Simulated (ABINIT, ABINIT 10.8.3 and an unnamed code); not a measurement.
**CsPbCl3 (Pm-3m): Bethe-Salpeter spectra with ABINIT**

Wanted: excitons and ε₂ of CsPbCl3 (Pm-3m), with cost.

Calculated with ABINIT 10.8.3 and the unnamed code; PBE and many-body steps on it, plane waves.

This is a report of a sequence of runs, with most program output left out.

**1. Starting point**

It takes space group Pm-3m (No. 221, cubic). Conventional cell: a = 5.605 Å, b = 5.605 Å, c = 5.605 Å, α = 90.00°, β = 90.00°, γ = 90.00°. Cs has 12 Cl at 3.96 Å nearest. Nearest to Pb lie 6 Cl at 2.80 Å. Cl has 2 Pb at 2.80 Å and 4 Cs at 3.96 Å nearest. Farther neighbours and most contacts between anions are not listed.

The cell and positions come from the Crystallography Open Database and are kept as given unless a step says otherwise. Spin-orbit coupling is left out unless a step names it.

**2. Empty states on the mesh, 2×2×2 mesh, 198 bands**

This step: ABINIT 10.8.3; DFT, PBE, plane waves, norm-conserving pseudopotentials.

The sums over transitions need many empty states on a uniform mesh; this step solves for them.

Contents of run.abi:

```
acell 3*1.0 Angstrom
rprim 
  5.605000000000 0.000000000000 0.000000000000
  0.000000000000 5.605000000000 0.000000000000
  0.000000000000 0.000000000000 5.605000000000
ntypat 3
znucl 55 82 17
natom 5
typat 1 2 3 3 3
xred 
  0.000000000000 0.000000000000 0.000000000000
  0.500000000000 0.500000000000 0.500000000000
  0.500000000000 0.500000000000 0.000000000000
  0.000000000000 0.500000000000 0.500000000000
  0.500000000000 0.000000000000 0.500000000000
pp_dirpath "pseudos"
pseudos "Cs.upf, Pb.upf, Cl.upf"
ecut 25
ngkpt 2 2 2
nshiftk 1
shiftk 0 0 0
kptopt 1
chksymbreak 0
iscf -2
irdden 1
istwfk *1
nband 198
nbdbuf 18
tolwfr 1e-09
nstep 60
prtvol 0
indata_prefix "in"
outdata_prefix "out"
tmpdata_prefix "tmp"
```

Launch:

```bash
$ OMP_NUM_THREADS=1 mpirun -n 4 abinit run.abi > log
```

Numbers from this step:

```
gap                                                           : 1.933 eV
k of the valence top                                          : 0.5, 0.5, 0.5
k of the conduction bottom                                    : 0.5, 0.5, 0.5
least direct gap                                              : 1.933 eV
k points computed                                             : 4
lowest point of the top converged band, above the valence top : 47.03 eV
```

On this mesh the gap is 1.933 eV.

The density comes from a self-consistent run that is not shown.

**3. Screening, 2×2×2 mesh, 180 bands, screening to 119.7 eV**

The RPA dielectric matrix is built and inverted for each q.

This step: RPA screening on PBE, plane waves, norm-conserving pseudopotentials.

Changes to run.abi since step 2:

```diff
@@ -23,10 +23,11 @@
 chksymbreak 0
-iscf -2
-irdden 1
 istwfk *1
-nband 198
-nbdbuf 18
-tolwfr 1e-09
-nstep 60
-prtvol 0
+occopt 1
+irdwfk 1
+optdriver 3
+nband 180
+ecuteps 4.4
+inclvkb 2
+awtr 1
+symchi 1
 indata_prefix "in"
```

This step gave:

```
ε∞ with local fields, on this mesh, along the program's q direction : 7.179
the same without local fields                                       : 8.280
plasma frequency                                                    : 18.56 eV
plane waves in the screening matrix                                 : 515
```

Local fields lower ε∞ by 13 %. On a Γ-centred mesh this coarse the value itself is usually too large, while a short band sum pulls it down.

**4. Self-energy, 2×2×2 mesh, 180 bands, screening to 119.7 eV**

The self-energy is evaluated for the states that the input lists, and the levels follow from it, in one-shot runs by the linearised quasiparticle equation.

This step: G0W0 on PBE, plane waves, norm-conserving pseudopotentials.

Changes to run.abi since step 3:

```diff
@@ -26,8 +26,17 @@
 irdwfk 1
-optdriver 3
+optdriver 4
 nband 180
+gwcalctyp 0
+ecutsigx 25
+symsigma 1
+nkptgw 2
+kptgw 
+  0.5000000000 0.5000000000 0.5000000000
+  0.0000000000 0.0000000000 0.0000000000
+bdgw 
+  19 25
+  20 25
 ecuteps 4.4
-inclvkb 2
-awtr 1
-symchi 1
+irdscr 1
+ppmodel 1
 indata_prefix "in"
```

This step gave:

```
G0W0 gap on the points computed              : 3.098 eV
starting gap on the mesh                     : 1.933 eV
k of the valence top                         : 0.5, 0.5, 0.5
k of the conduction bottom                   : 0.5, 0.5, 0.5
least direct G0W0 gap on the computed points : 3.098 eV
```

The gap on the mesh goes from 1.93 eV to 3.10 eV, a correction of +1.16 eV.

The gap opens by 1.165 eV; the next steps shift the empty bands rigidly by 1.165 eV.

**5. Excitons**

Optical absorption needs the electron-hole interaction, solved here in a basis of vertical transitions on the mesh.

This step: Bethe-Salpeter equation on PBE with a scissors shift, plane waves, norm-conserving pseudopotentials.

Changes to run.abi since step 4:

```diff
@@ -26,17 +26,17 @@
 irdwfk 1
-optdriver 4
-nband 180
-gwcalctyp 0
-ecutsigx 25
-symsigma 1
-nkptgw 2
-kptgw 
-  0.5000000000 0.5000000000 0.5000000000
-  0.0000000000 0.0000000000 0.0000000000
-bdgw 
-  19 25
-  20 25
-ecuteps 4.4
+optdriver 99
+bs_calctype 1
+mbpt_sciss 1.165 eV
+bs_loband 14
+nband 32
+bs_exchange_term 1
+bs_coulomb_term 11
+bs_coupling 0
+bs_algorithm 1
+bs_freq_mesh 0 9 0.05 eV
+zcut 0.15 eV
+ecuteps 4
+ecutwfn 12.5
+inclvkb 2
 irdscr 1
-ppmodel 1
 indata_prefix "in"
```

Numbers from this step:

| Quantity | Value |
| --- | --- |
| direct gap of the transition levels | 3.098 eV |
| transitions in the window | 720 |
| first strong exciton (over a fiftieth of the strongest listed) | 2.508 eV |
| lowest state | 2.508 eV |
| binding of the lowest state below the direct gap | 0.5895 eV |
| Coulomb term of one mesh cell | 0.5081 eV |

The binding is 1.2 times the screened Coulomb term of one mesh cell (0.51 eV), so it is not shown settled.

The lowest state lies at 2.508 eV, 0.590 eV under the direct gap.

Lines within 3 meV are set at the lowest of them, and the highest group, which the list may cut short, is left out. Lines of the exciton spectrum (strongest = 100):

| position (eV) | lines merged | oscillator strength, relative |
| --- | --- | --- |
| 2.509 | 3 | 100 |
| 3.830 | 3 | 61 |
| 4.072 | 3 | 0.0 |
| 4.646 | 3 | 0.0 |
| 4.651 | 3 | 11 |

The ε₂ has structure finer than the step of the table below, so its rows give means over 0.2 eV, whole bins alone (the curve runs from 0 to 9 eV). Peaks (eV: height): BSE 2.50: 30.1, 3.85: 18.6, 5.00: 8.64; no electron-hole interaction 3.10: 16.2, 4.50: 18.8, 5.85: 16.7, 6.45: 8.61; Kohn-Sham, no shift 1.95: 16.0, 3.35: 18.6, 4.70: 16.9, 5.25: 8.61, 8.25: 3.95.

Mean over the three Cartesian directions of q; broadening 0.15 eV; transition window only. Limits: finite bands, cutoff and mesh; exchange with frozen shells missing; no spin-orbit coupling; coarse k mesh; exciton not shown settled in the k mesh. The ε₂ by photon energy; means over each step:

| photon energy (eV) | BSE | no electron-hole interaction | Kohn-Sham, no shift |
| --- | --- | --- | --- |
| 0.2 | 0.0427 | 0.0160 | 0.0542 |
| 0.4 | 0.0884 | 0.0325 | 0.114 |
| 0.6 | 0.141 | 0.0503 | 0.188 |
| 0.8 | 0.204 | 0.0703 | 0.289 |
| 1.0 | 0.286 | 0.0936 | 0.445 |
| 1.2 | 0.401 | 0.122 | 0.719 |
| 1.4 | 0.573 | 0.157 | 1.31 |
| 1.6 | 0.857 | 0.205 | 3.01 |
| 1.8 | 1.39 | 0.270 | 9.54 |
| 2.0 | 2.59 | 0.369 | 12.8 |
| 2.2 | 6.30 | 0.532 | 4.53 |
| 2.4 | 20.2 | 0.834 | 2.09 |
| 2.6 | 21.8 | 1.52 | 1.63 |
| 2.8 | 7.18 | 3.65 | 1.98 |
| 3.0 | 3.29 | 11.4 | 3.77 |
| 3.2 | 2.46 | 11.3 | 11.2 |
| 3.4 | 3.03 | 3.82 | 15.0 |
| 3.6 | 6.69 | 1.96 | 5.41 |
| 3.8 | 16.3 | 1.66 | 2.70 |
| 4.0 | 9.33 | 2.17 | 2.73 |
| 4.2 | 3.61 | 4.46 | 3.41 |
| 4.4 | 2.88 | 13.2 | 4.56 |
| 4.6 | 4.68 | 13.2 | 12.0 |
| 4.8 | 5.58 | 4.58 | 12.3 |
| 5.0 | 7.72 | 2.58 | 5.75 |
| 5.2 | 3.60 | 2.91 | 7.42 |
| 5.4 | 1.83 | 3.44 | 5.84 |
| 5.6 | 1.77 | 5.26 | 3.12 |
| 5.8 | 1.30 | 13.6 | 2.42 |
| 6.0 | 1.15 | 10.6 | 1.76 |
| 6.2 | 1.27 | 5.59 | 1.02 |
| 6.4 | 1.72 | 7.78 | 0.910 |
| 6.6 | 2.16 | 5.11 | 0.763 |
| 6.8 | 1.12 | 2.90 | 1.09 |
| 7.0 | 0.816 | 2.39 | 1.29 |
| 7.2 | 0.754 | 1.57 | 1.11 |
| 7.4 | 0.979 | 0.987 | 1.76 |
| 7.6 | 1.92 | 0.885 | 2.11 |
| 7.8 | 1.54 | 0.781 | 3.05 |
| 8.0 | 1.70 | 1.20 | 2.80 |
| 8.2 | 2.01 | 1.23 | 3.57 |
| 8.4 | 2.88 | 1.18 | 3.09 |
| 8.6 | 2.69 | 1.84 | 1.84 |
| 8.8 | 1.93 | 2.28 | 1.66 |

**6. Triplet (no exchange term)**

Changes to run.abi since step 5:

```diff
@@ -29,5 +29,5 @@
 mbpt_sciss 1.165 eV
-bs_loband 14
-nband 32
-bs_exchange_term 1
+bs_loband 16
+nband 25
+bs_exchange_term 0
 bs_coulomb_term 11
@@ -35,3 +35,3 @@
 bs_algorithm 1
-bs_freq_mesh 0 9 0.05 eV
+bs_freq_mesh 0 7 0.05 eV
 zcut 0.15 eV
```

The lowest triplet lies at 2.352 eV; without spin-orbit coupling triplets are dark, so no spectrum is read.

**7. Beyond Tamm-Dancoff**

Changes to run.abi since step 6:

```diff
@@ -31,5 +31,5 @@
 nband 25
-bs_exchange_term 0
+bs_exchange_term 1
 bs_coulomb_term 11
-bs_coupling 0
+bs_coupling 1
 bs_algorithm 1
```

Numbers from this step:

```
direct gap of the transition levels              : 3.098 eV
transitions in the window                        : 168
lowest state                                     : 2.51 eV
binding of the lowest state below the direct gap : 0.5880 eV
Coulomb term of one mesh cell                    : 0.5081 eV
```

The binding is 1.2 times the screened Coulomb term of one mesh cell (0.51 eV), so it is not shown settled.

The lowest state lies at 2.510 eV, 0.588 eV under the direct gap.

**8. Dielectric constant by perturbation theory**

This step: unnamed code; DFT, PBE, linear response to an electric field, plane waves, PAW.

ε∞ sets how strongly the crystal screens. Perturbation theory gives it with local fields and without a sum over empty bands.

Contents of input.yaml:

```yaml
crystal:
  lattice:
    - [5.605, 0.0, 0.0]
    - [0.0, 5.605, 0.0]
    - [0.0, 0.0, 5.605]
  atoms:
    - { symbol: Cs, position: [0.0, 0.0, 0.0] }
    - { symbol: Pb, position: [0.5, 0.5, 0.5] }
    - { symbol: Cl, position: [0.5, 0.5, 0.0] }
    - { symbol: Cl, position: [0.0, 0.5, 0.5] }
    - { symbol: Cl, position: [0.5, 0.0, 0.5] }
kpoints:
  mp_grid: { grid: [4, 4, 4] }
hamiltonian:
  xc: pbe
scf:
  occupations: { method: fixed }
dielectric: {}
```

Launch:

```bash
$ dft run input.yaml --threads 4 --pin off --max-ram 14745MiB --backend cpu --events-out ev --progress --plain --runs-dir out
```

Wall time 30 s (4 threads); peak memory 0.84 GiB.

The field response gives a mean ε∞ of 3.94, which the model screening below takes as its input.

**9. Model screening**

This step: ABINIT 10.8.3; Bethe-Salpeter equation on PBE with a scissors shift, plane waves, norm-conserving pseudopotentials.

Changes to run.abi since step 7:

```diff
@@ -29,9 +29,9 @@
 mbpt_sciss 1.165 eV
-bs_loband 16
-nband 25
+bs_loband 14
+nband 32
 bs_exchange_term 1
-bs_coulomb_term 11
-bs_coupling 1
-bs_algorithm 1
-bs_freq_mesh 0 7 0.05 eV
+bs_coulomb_term 21
+bs_coupling 0
+bs_algorithm 2
+bs_freq_mesh 0 9 0.05 eV
 zcut 0.15 eV
@@ -40,3 +40,6 @@
 inclvkb 2
-irdscr 1
+mdf_epsinf 3.94
+irdden 1
+bs_haydock_niter 300
+bs_haydock_tol -0.02 0
 indata_prefix "in"
```

Launch:

```bash
$ OMP_NUM_THREADS=1 mpirun -n 4 abinit run.abi > log
```

Numbers from this step:

```yaml
direct_gap_of_the_transition_levels: 3.098 eV
transitions_in_the_window: 720
coulomb_term_of_one_mesh_cell: 0.9270 eV
```

**10. Empty states on the mesh, 4×4×4 mesh, 39 bands**

This step: DFT, PBE, plane waves, norm-conserving pseudopotentials.

Changes to run.abi since step 9:

```diff
@@ -18,28 +18,15 @@
 ecut 25
-ngkpt 2 2 2
+ngkpt 4 4 4
 nshiftk 1
-shiftk 0 0 0
-kptopt 1
+shiftk 0.11 0.21 0.31
+kptopt 3
 chksymbreak 0
+iscf -2
+irdden 1
 istwfk *1
-occopt 1
-irdwfk 1
-optdriver 99
-bs_calctype 1
-mbpt_sciss 1.165 eV
-bs_loband 14
-nband 32
-bs_exchange_term 1
-bs_coulomb_term 21
-bs_coupling 0
-bs_algorithm 2
-bs_freq_mesh 0 9 0.05 eV
-zcut 0.15 eV
-ecuteps 4
-ecutwfn 12.5
-inclvkb 2
-mdf_epsinf 3.94
-irdden 1
-bs_haydock_niter 300
-bs_haydock_tol -0.02 0
+nband 39
+nbdbuf 4
+tolwfr 1e-09
+nstep 60
+prtvol 0
 indata_prefix "in"
```

Numbers from this step:

| Item | Value |
| --- | --- |
| gap | 2.231 eV |
| k of the valence top | -0.4725, -0.4475, -0.4225 |
| k of the conduction bottom | -0.4725, -0.4475, -0.4225 |
| least direct gap | 2.231 eV |
| k points computed | 64 |
| lowest point of the top converged band, above the valence top | 8.015 eV |

On this mesh the gap is 2.231 eV.

**11. Denser, shifted k mesh (4×4×4)**

This step: Bethe-Salpeter equation on PBE with a scissors shift, plane waves, norm-conserving pseudopotentials.

Changes to run.abi since step 10:

```diff
@@ -23,10 +23,23 @@
 chksymbreak 0
-iscf -2
+istwfk *1
+occopt 1
+irdwfk 1
+optdriver 99
+bs_calctype 1
+mbpt_sciss 1.165 eV
+bs_loband 14
+nband 32
+bs_exchange_term 1
+bs_coulomb_term 21
+bs_coupling 0
+bs_algorithm 2
+bs_freq_mesh 0 9 0.05 eV
+zcut 0.15 eV
+ecuteps 3
+ecutwfn 12.5
+inclvkb 2
+mdf_epsinf 3.94
 irdden 1
-istwfk *1
-nband 39
-nbdbuf 4
-tolwfr 1e-09
-nstep 60
-prtvol 0
+bs_haydock_niter 300
+bs_haydock_tol -0.02 0
 indata_prefix "in"
```

This step gave:

```
direct gap of the transition levels : 3.395 eV
transitions in the window           : 5760
Coulomb term of one mesh cell       : 0.4635 eV
```

Mean over the three Cartesian directions of q; broadening 0.15 eV; transition window only. Limits: finite bands, cutoff and mesh; exchange with frozen shells missing; no spin-orbit coupling; exciton not shown settled in the k mesh. Table of ε₂ by photon energy; read off at these points:

| photon energy (eV) | BSE | no electron-hole interaction | Kohn-Sham, no shift |
| --- | --- | --- | --- |
| 0.00 | 0 | 0 | 0 |
| 0.20 | 0.00773 | 0.0039 | 0.00903 |
| 0.40 | 0.0157 | 0.00783 | 0.0185 |
| 0.60 | 0.0242 | 0.0120 | 0.0289 |
| 0.80 | 0.0337 | 0.0164 | 0.0409 |
| 1.00 | 0.0445 | 0.0211 | 0.0554 |
| 1.20 | 0.0573 | 0.0265 | 0.0742 |
| 1.40 | 0.0730 | 0.0325 | 0.100 |
| 1.60 | 0.0933 | 0.0396 | 0.142 |
| 1.80 | 0.121 | 0.0481 | 0.219 |
| 2.00 | 0.160 | 0.0586 | 0.419 |
| 2.20 | 0.223 | 0.0722 | 1.07 |
| 2.40 | 0.338 | 0.0907 | 1.14 |
| 2.60 | 0.606 | 0.118 | 1.32 |
| 2.80 | 1.52 | 0.162 | 1.60 |
| 3.00 | 2.77 | 0.25 | 1.94 |
| 3.20 | 2.35 | 0.497 | 3.17 |
| 3.40 | 3.16 | 1.20 | 3.35 |
| 3.60 | 3.56 | 1.12 | 3.21 |
| 3.80 | 5.36 | 1.43 | 3.04 |
| 3.85 | 5.65 | 1.54 | 3.01 |
| 4.00 | 4.72 | 1.62 | 3.24 |
| 4.20 | 3.74 | 2.10 | 3.47 |
| 4.40 | 3.69 | 3.35 | 3.72 |
| 4.60 | 3.45 | 3.34 | 3.39 |
| 4.80 | 4.16 | 3.24 | 3.26 |
| 4.90 | 4.41 | 3.15 | 3.07 |
| 5.00 | 4.10 | 3.02 | 3.02 |
| 5.20 | 3.18 | 3.26 | 3.06 |
| 5.40 | 3.10 | 3.54 | 2.98 |
| 5.55 | 2.68 | 3.73 | 2.62 |
| 5.60 | 2.56 | 3.67 | 2.54 |
| 5.80 | 2.23 | 3.43 | 2.34 |
| 6.00 | 2.08 | 3.18 | 2.32 |
| 6.20 | 1.75 | 2.98 | 2.38 |
| 6.40 | 1.79 | 3.1 | 2.38 |
| 6.60 | 2.15 | 2.89 | 2.30 |
| 6.80 | 1.96 | 2.50 | 2.21 |
| 7.00 | 2.06 | 2.31 | 2.20 |
| 7.20 | 1.82 | 2.33 | 2.12 |
| 7.40 | 1.74 | 2.38 | 2.14 |
| 7.60 | 2.25 | 2.39 | 2.38 |
| 7.80 | 1.97 | 2.28 | 2.83 |
| 8.00 | 1.96 | 2.20 | 3.26 |
| 8.05 | 1.92 | 2.20 | 3.26 |
| 8.20 | 2.00 | 2.18 | 3.08 |
| 8.40 | 2.55 | 2.13 | 2.83 |
| 8.45 | 2.58 | 2.14 | 2.77 |
| 8.60 | 2.17 | 2.16 | 2.47 |
| 8.80 | 2.05 | 2.44 | 2.19 |
| 9.00 | 2.06 | 2.95 | 1.99 |

**12. Empty states on the mesh, 4×4×4 mesh, 39 bands**

This step: DFT, PBE, plane waves, norm-conserving pseudopotentials.

Changes to run.abi since step 11:

```diff
@@ -23,23 +23,10 @@
 chksymbreak 0
+iscf -2
+irdden 1
 istwfk *1
-occopt 1
-irdwfk 1
-optdriver 99
-bs_calctype 1
-mbpt_sciss 1.165 eV
-bs_loband 14
-nband 32
-bs_exchange_term 1
-bs_coulomb_term 21
-bs_coupling 0
-bs_algorithm 2
-bs_freq_mesh 0 9 0.05 eV
-zcut 0.15 eV
-ecuteps 3
-ecutwfn 12.5
-inclvkb 2
-mdf_epsinf 3.94
-irdden 1
-bs_haydock_niter 300
-bs_haydock_tol -0.02 0
+nband 39
+nbdbuf 4
+tolwfr 1e-09
+nstep 60
+prtvol 0
 indata_prefix "in"
```

This step gave:

* gap: 2.231 eV
* k of the valence top: -0.4725, -0.4475, -0.4225
* k of the conduction bottom: -0.4725, -0.4475, -0.4225
* least direct gap: 2.231 eV
* k points computed: 64
* lowest point of the top converged band, above the valence top: 8.015 eV

On this mesh the gap is 2.231 eV.

**13. Denser, shifted k mesh (4×4×4)**

This step: Bethe-Salpeter equation on PBE with a scissors shift, plane waves, norm-conserving pseudopotentials.

Changes to run.abi since step 12:

```diff
@@ -23,10 +23,23 @@
 chksymbreak 0
-iscf -2
+istwfk *1
+occopt 1
+irdwfk 1
+optdriver 99
+bs_calctype 1
+mbpt_sciss 1.165 eV
+bs_loband 14
+nband 32
+bs_exchange_term 1
+bs_coulomb_term 21
+bs_coupling 0
+bs_algorithm 2
+bs_freq_mesh 0 9 0.05 eV
+zcut 0.15 eV
+ecuteps 3
+ecutwfn 12.5
+inclvkb 2
+mdf_epsinf 3.94
 irdden 1
-istwfk *1
-nband 39
-nbdbuf 4
-tolwfr 1e-09
-nstep 60
-prtvol 0
+bs_haydock_niter 300
+bs_haydock_tol -0.02 0
 indata_prefix "in"
```

This step gave:

| Item | Value |
| --- | --- |
| direct gap of the transition levels | 3.395 eV |
| transitions in the window | 5760 |
| Coulomb term of one mesh cell | 0.4635 eV |

(Part 1 of 2 ends here.)

[Paths, hosts, dates, memory and timing lines, banners, echoed tables and standing remarks are left out of the program output.]

[Logs are printed without paths, hosts, clocks, repeated set-up lines and the standing remarks that a program may print on its own settings, such as how far it seeks lower states.]

[Runs of the session that timed out or met a known fault of the program may be left out.]

[Hosts, paths, dates, database ids (printed as entryN), source tags and the programs' standing remarks are cut or masked in the printed files.]

[G0W0 gaps are taken among the corrected bands and points alone; a level outside them can change the order at an edge.]

[Where the unnamed code stands beside ABINIT at settings called matched, ABINIT's density can come from a denser mesh and the files from another edition; pairs whose starting gaps differed by over 0.03 eV were left out, so agreement reads better than it is.]
